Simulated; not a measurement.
**Sc: what the settings do to the optical spectrum**

Settings are changed, step by step, from a base run on Sc.

Program: an electronic-structure code. Level of theory: DFT, PBE, plane-wave PAW, default files, scalar-relativistic, independent-particle optical response without local fields. Results are calculated unless marked as measured.

### 1. Set-up

It takes space group P6_3/mmc (No. 194, hexagonal). Conventional cell: a = 3.309 Å, b = 3.309 Å, c = 5.273 Å, α = 90.00°, β = 90.00°, γ = 120.00°. Nearest to Sc lie 12 Sc at 3.26 to 3.31 Å.

### 2. Spectrum

The spectrum is a sum over vertical transitions between filled and empty bands at the fixed density, so many empty bands are needed.

input.yaml

```yaml
crystal:
  lattice:
    - [3.309, 0.0, 0.0]
    - [-1.6545, 2.8656780611, 0.0]
    - [0.0, 0.0, 5.2733]
  atoms:
    - { symbol: Sc, position: [0.6666666667, 0.3333333333, 0.75] }
    - { symbol: Sc, position: [0.3333333333, 0.6666666667, 0.25] }
kpoints:
  mp_grid: { grid: [10, 10, 6] }
scf:
  occupations: { method: fermi_dirac, width: 0.05 }
hamiltonian:
  xc: pbe
  pseudopotentials: { kind: paw }
output:
  optics:
    e_range: [0, 20]
    de: 0.05
    sigma: 0.1
    drude_damping: 0.03
    nscf_kmesh: { grid: [12, 12, 7] }
    bands: { spectra_wanted_up_to: 20 }
```

Command:

```console
$ dft run input.yaml --threads 4 --pin off --max-ram 8192MiB --backend cpu --events-out ev --progress --plain --runs-dir out
```

Numbers of over 12 decimals in the logs are rounded to 6 here.

The program printed:

```text
[...]
Crystal: 2 atoms, lattice volume = 50.004 Å³
Basis set: ecut = 420 eV, 989 PW (Γ)
Bands: 15, of which v1, the nominal top of the filled ones, is band 11 counted from 1 (10 counted from 0)
[...]
Space group: P63/mmc (ITA 194), of the structure as read, at distance tolerance 3.7e-5 Å
k-points: 56 of 600
[...]
SCF 1 converged in 7 iterations: F = -4271.627803 eV  dr2 = 5.03e-13
[...]
SCF converged after 7 iterations
Free energy (F): -4271.627803 eV
[...]
Fermi energy:    9.095281 eV
[...]
(head of the table of spectra)
# intraband_term = drude
# n_periodic_directions = 3
# eps1_interband_at_0(xx yy zz xy xz yz) = 131.402887 131.402887 45.309021 0.000000 0.000000 0.000000
# eps1_interband_at_0_completed(xx yy zz) = 131.430034 131.430034 45.336357
# k_sum = mesh_cells
# eps2_relative_error = 0.0016
# drude_weight_relative_error = 0.0059
# eps1_interband_at_0_relative_error = 0.0084
# f_sum_interband_n_eff(xx yy zz) = 14.430648 14.430648 13.966648
# f_sum_interband_n_eff_momentum_only(xx yy zz) = 10.590574 10.590574 10.243944
# fermi_ev = 9.098455
# fermi_mp_grid = 12 12 7
# fermi_mp_shift = 0 0 0
# occupation_method = fermi_dirac
# smearing_width_ev = 5e-2
# drude_damping_ev = 3e-2
# drude_plasma_energy_squared_ev2(xx yy zz xy xz yz) = 8.613726 8.613726 20.936545 0.000000 0.000000 0.000000
# drude_plasma_energy_ev(xx yy zz) = 2.934915 2.934915 4.575647
# f_sum_intraband_n_eff(xx yy zz) = 0.312380 0.312380 0.759271
# f_sum_n_eff(xx yy zz) = 14.743028 14.743028 14.725919 of n_electrons = 22.000000
```

Run time: 36 s. Hardware: 4 threads of Intel Xeon Platinum 8259CL at 2.50GHz (Skylake/Cascade Lake), shared host; peak memory 1.2 GiB.

This step gave:

- main peak of the optical conductivity above 1 eV, first axis: 5.920 eV
- centre of weight of the strongest loss peak in the window: 12.50 eV
- Drude plasma energy, first axis: 2.935 eV
- bands summed: 38
- spectra valid up to: 23.64 eV
- program's estimate of the k-sum error in Im epsilon: 0.16 %
- electrons in the f-sum: 14.74

The Im ε has structure finer than the step of the table below, so its rows give means over 0.5 eV, whole bins alone (the curve runs from 0.3 to 20 eV). Peaks (eV: height): E ∥ x or y 1.15: 31.0, 5.90: 12.9; E ∥ z 1.65: 28.4, 5.85: 8.93.

Table of Im ε by photon energy; means over each step:

```
photon energy (eV)  E ∥ x or y   E ∥ z
               1.0        29.5    14.0
               1.5        28.4    24.9
               2.0        19.7    25.1
               2.5        11.2    16.7
               3.0        7.65    7.77
               3.5        7.00    7.25
               4.0        6.77    6.07
               4.5        2.82    2.77
               5.0        2.12    2.00
               5.5        3.85    3.89
               6.0        8.38    5.79
               6.5        1.96    1.87
               7.0        3.30    3.72
               7.5        3.70    3.01
               8.0        2.51    3.27
               8.5        1.72    1.80
               9.0        1.13   0.985
               9.5       0.814   0.528
              10.0       0.682   0.308
              10.5       0.578   0.318
              11.0       0.474   0.352
              11.5       0.382   0.320
              12.0       0.299   0.283
              12.5       0.251   0.220
              13.0       0.225   0.220
              13.5       0.207   0.236
              14.0       0.169   0.201
              14.5       0.156   0.153
              15.0       0.134   0.126
              15.5       0.115   0.145
              16.0       0.111   0.123
              16.5       0.107  0.0945
              17.0      0.0908  0.0717
              17.5      0.0821  0.0703
              18.0      0.0777  0.0759
              18.5      0.0704  0.0711
              19.0      0.0635  0.0684
              19.5      0.0613  0.0619
```

### 3. Functional LDA

The cell stays as it is, so only the potential changes with the functional.

This step: DFT, LDA, plane-wave PAW, default files, scalar-relativistic, independent-particle optical response without local fields.

Changes to input.yaml since step 2:

```diff
@@ -13,3 +13,3 @@
 hamiltonian:
-  xc: pbe
+  xc: lda
   pseudopotentials: { kind: paw }
```

The program printed:

```text
[...]
Crystal: 2 atoms, lattice volume = 50.004 Å³
Basis set: ecut = 420 eV, 989 PW (Γ)
Bands: 15, of which v1, the nominal top of the filled ones, is band 11 counted from 1 (10 counted from 0)
[...]
k-points: 56 of 600
[...]
SCF 1 converged in 7 iterations: F = -4177.948135 eV  dr2 = 2.21e-13
[...]
SCF converged after 7 iterations
Free energy (F): -4177.948135 eV
[...]
Fermi energy:    8.823880 eV
[...]
(head of the table of spectra)
# intraband_term = drude
# n_periodic_directions = 3
[...]
# eps1_interband_at_0_completed(xx yy zz) = 134.614369 134.614369 47.370854
# k_sum = mesh_cells
# eps2_relative_error = 0.0016
# drude_weight_relative_error = 0.0060
# eps1_interband_at_0_relative_error = 0.0083
# f_sum_interband_n_eff(xx yy zz) = 14.378021 14.378021 13.925085
# f_sum_interband_n_eff_momentum_only(xx yy zz) = 10.626014 10.626014 10.285868
# fermi_ev = 8.826856
# fermi_mp_grid = 12 12 7
# fermi_mp_shift = 0 0 0
# occupation_method = fermi_dirac
# smearing_width_ev = 5e-2
# drude_damping_ev = 3e-2
[...]
# drude_plasma_energy_ev(xx yy zz) = 2.991453 2.991453 4.576072
# f_sum_intraband_n_eff(xx yy zz) = 0.324531 0.324531 0.759412
# f_sum_n_eff(xx yy zz) = 14.702552 14.702552 14.684497 of n_electrons = 22.000000
```

It took 37 s on 4 threads; peak memory 1.2 GiB; 2.3 min of CPU time.

Read-outs, printed or worked out from the files:

```
main peak of the optical conductivity above 1 eV, first axis : 5.871 eV
centre of weight of the strongest loss peak in the window    : 12.42 eV
Drude plasma energy, first axis                              : 2.991 eV
spectra valid up to                                          : 23.69 eV
electrons in the f-sum                                       : 14.70
```

The Im ε, E ∥ x or y has structure finer than the step of the table below, so its rows give means over 1 eV, whole bins alone (the curve runs from 0.3 to 20 eV). Peaks (eV: height): base run 1.1: 31.0, 5.9: 12.9; functional LDA 1.1: 32.1, 5.8: 13.0.

The runs together, line E ∥ x or y. Im ε, E ∥ x or y against photon energy; means over each step:

| photon energy (eV) | base run | functional LDA |
| --- | --- | --- |
| 1 | 28.3 | 29.3 |
| 2 | 19.5 | 19.7 |
| 3 | 8.08 | 8.49 |
| 4 | 6.06 | 5.93 |
| 5 | 2.39 | 2.44 |
| 6 | 6.02 | 5.97 |
| 7 | 3.02 | 2.99 |
| 8 | 2.59 | 2.40 |
| 9 | 1.16 | 1.11 |
| 10 | 0.679 | 0.652 |
| 11 | 0.479 | 0.474 |
| 12 | 0.304 | 0.297 |
| 13 | 0.227 | 0.220 |
| 14 | 0.174 | 0.172 |
| 15 | 0.135 | 0.132 |
| 16 | 0.111 | 0.111 |
| 17 | 0.0915 | 0.0924 |
| 18 | 0.0776 | 0.0791 |
| 19 | 0.0644 | 0.0673 |

The conductivity's main peak above 1 eV goes from 5.92 to 5.87 eV, the Drude plasma energy along the first axis goes from 2.93 to 2.99 eV and the centre of weight of the strongest loss peak goes from 12.5 to 12.4 eV, at about the same cost.

### 4. Functional r2SCAN

The geometry of step 2 again, with the functional and the cutoff changed.

One rung up from the GGA: a meta-GGA.

This step: DFT, r2SCAN, plane-wave PAW, default files, scalar-relativistic, independent-particle optical response without local fields.

Changes to input.yaml since step 3:

```diff
@@ -13,3 +13,3 @@
 hamiltonian:
-  xc: lda
+  xc: r2scan
   pseudopotentials: { kind: paw }
```

Total energies of two functionals don't compare. The cutoff isn't typed and follows the default for these files.

The program printed:

```text
[...]
Crystal: 2 atoms, lattice volume = 50.004 Å³
Basis set: ecut = 500 eV, 1255 PW (Γ), exchange–correlation on 100×100×160 points (64 copies of the dense FFT grid, shifted against one another)
Bands: 15, of which v1, the nominal top of the filled ones, is band 11 counted from 1 (10 counted from 0)
[...]
k-points: 56 of 600
[...]
SCF 1 converged in 8 iterations: F = -4281.153608 eV  dr2 = 8.81e-13
[...]
SCF converged after 8 iterations
Free energy (F): -4281.153608 eV
[...]
Fermi energy:    9.120264 eV
[...]
(head of the table of spectra)
# intraband_term = drude
# n_periodic_directions = 3
[...]
# eps1_interband_at_0_completed(xx yy zz) = 136.629810 136.629810 36.885326
# k_sum = mesh_cells
# eps2_relative_error = 0.0017
# drude_weight_relative_error = 0.0057
# eps1_interband_at_0_relative_error = 0.0115
# f_sum_interband_n_eff(xx yy zz) = 15.185382 15.185382 14.680422
# f_sum_interband_n_eff_momentum_only(xx yy zz) = 10.131496 10.131496 9.787206
# fermi_ev = 9.121791
# fermi_mp_grid = 12 12 7
# fermi_mp_shift = 0 0 0
# occupation_method = fermi_dirac
# smearing_width_ev = 5e-2
# drude_damping_ev = 3e-2
[...]
# drude_plasma_energy_ev(xx yy zz) = 2.931728 2.931728 4.698727
# f_sum_intraband_n_eff(xx yy zz) = 0.311702 0.311702 0.800668
# f_sum_n_eff(xx yy zz) = 15.497084 15.497084 15.481090 of n_electrons = 22.000000
```

Wall time 47 s (4 threads); peak memory 1.4 GiB.

Numbers from this step:

* main peak of the optical conductivity above 1 eV, first axis: 6.342 eV
* centre of weight of the strongest loss peak in the window: 13.10 eV
* Drude plasma energy, first axis: 2.932 eV
* spectra valid up to: 24.44 eV
* program's estimate of the k-sum error in Im epsilon: 0.17 %
* electrons in the f-sum: 15.50

The Im ε, E ∥ x or y has structure finer than the step of the table below, so its rows give means over 0.5 eV, whole bins alone (the curve runs from 0.3 to 20 eV). Peaks (eV: height): base run 1.15: 31.0, 5.90: 12.9; functional r2SCAN 1.45: 27.7, 6.35: 11.9, 7.55: 5.40.

The runs together, line E ∥ x or y. Table of Im ε, E ∥ x or y by photon energy; means over each step:

```
photon energy (eV)  base run  functional r2SCAN
               1.0      29.5               25.7
               1.5      28.4               26.2
               2.0      19.7               20.1
               2.5      11.2               12.1
               3.0      7.65               7.65
               3.5      7.00               5.37
               4.0      6.77               6.99
               4.5      2.82               4.87
               5.0      2.12               2.46
               5.5      3.85               2.08
               6.0      8.38               4.85
               6.5      1.96               6.95
               7.0      3.30               1.75
               7.5      3.70               3.73
               8.0      2.51               3.71
               8.5      1.72               2.66
               9.0      1.13               1.77
               9.5     0.814               1.16
              10.0     0.682              0.848
              10.5     0.578              0.711
              11.0     0.474              0.609
              11.5     0.382              0.476
              12.0     0.299              0.386
              12.5     0.251              0.324
              13.0     0.225              0.272
              13.5     0.207              0.239
              14.0     0.169              0.218
              14.5     0.156              0.183
              15.0     0.134              0.156
              15.5     0.115              0.149
              16.0     0.111              0.124
              16.5     0.107              0.110
              17.0    0.0908              0.110
              17.5    0.0821              0.101
              18.0    0.0777             0.0830
              18.5    0.0704             0.0774
              19.0    0.0635             0.0729
              19.5    0.0613             0.0638
```

The conductivity's main peak above 1 eV goes from 5.92 to 6.34 eV, the Drude plasma energy along the first axis stays at 2.93 eV and the centre of weight of the strongest loss peak goes from 12.5 to 13.1 eV, at 1.3 times the base run's time.

### 5. The ladder

Times are for 4 threads of Intel Xeon Platinum 8259CL at 2.50GHz (Skylake/Cascade Lake), shared host. The runs compared:

```
no.                run  main peak of the optical conductivity above 1 eV, first axis (eV)  Drude plasma energy, first axis (eV)  centre of weight of the strongest loss peak in the window (eV)  time  memory (GiB)
  1           spectrum                                                              5.920                                 2.935                                                           12.50  36 s           1.2
  2     functional LDA                                                              5.871                                 2.991                                                           12.42  37 s           1.2
  3  functional r2SCAN                                                              6.342                                 2.932                                                           13.10  47 s           1.4
```

### 6. What came out

```yaml
main_peak_of_the_optical_conductivity_above_1_ev_first_axis: 5.92 eV
drude_plasma_energy_first_axis: 2.93 eV
centre_of_weight_of_the_strongest_loss_peak_in_the_window_first_axis: 12.5 eV
```

The Drude plasma energy along the first axis moves most in “functional LDA” (+2 %). It changes by under 1 % in “functional r2SCAN”. Along x the bare Drude plasma energy is 2.9 eV; Re ε first rises through zero at 0.58 eV, far lower, because interband transitions screen the carriers. Im ε is 24 there, so the loss peak at that energy is weak. In the base run ε includes the program's bounded estimate of what the bands above those summed add. The carriers' damping of 0.03 eV is typed, not computed; at 0.8 eV the carriers give 2 % of Im ε along the first axis; the rest comes from the sum over bands, which at low energy also holds close bands and the noise of the mesh. The Fermi-Dirac width of 0.05 eV acts as an electron temperature of 580 K in the carriers' term.

[Logs are printed without paths, hosts, clocks, repeated set-up lines and the standing remarks that a program may print on its own settings, such as how far it seeks lower states.]

[Hosts, paths, dates, database ids (printed as entryN), source tags and the programs' standing remarks are cut or masked in the printed files.]
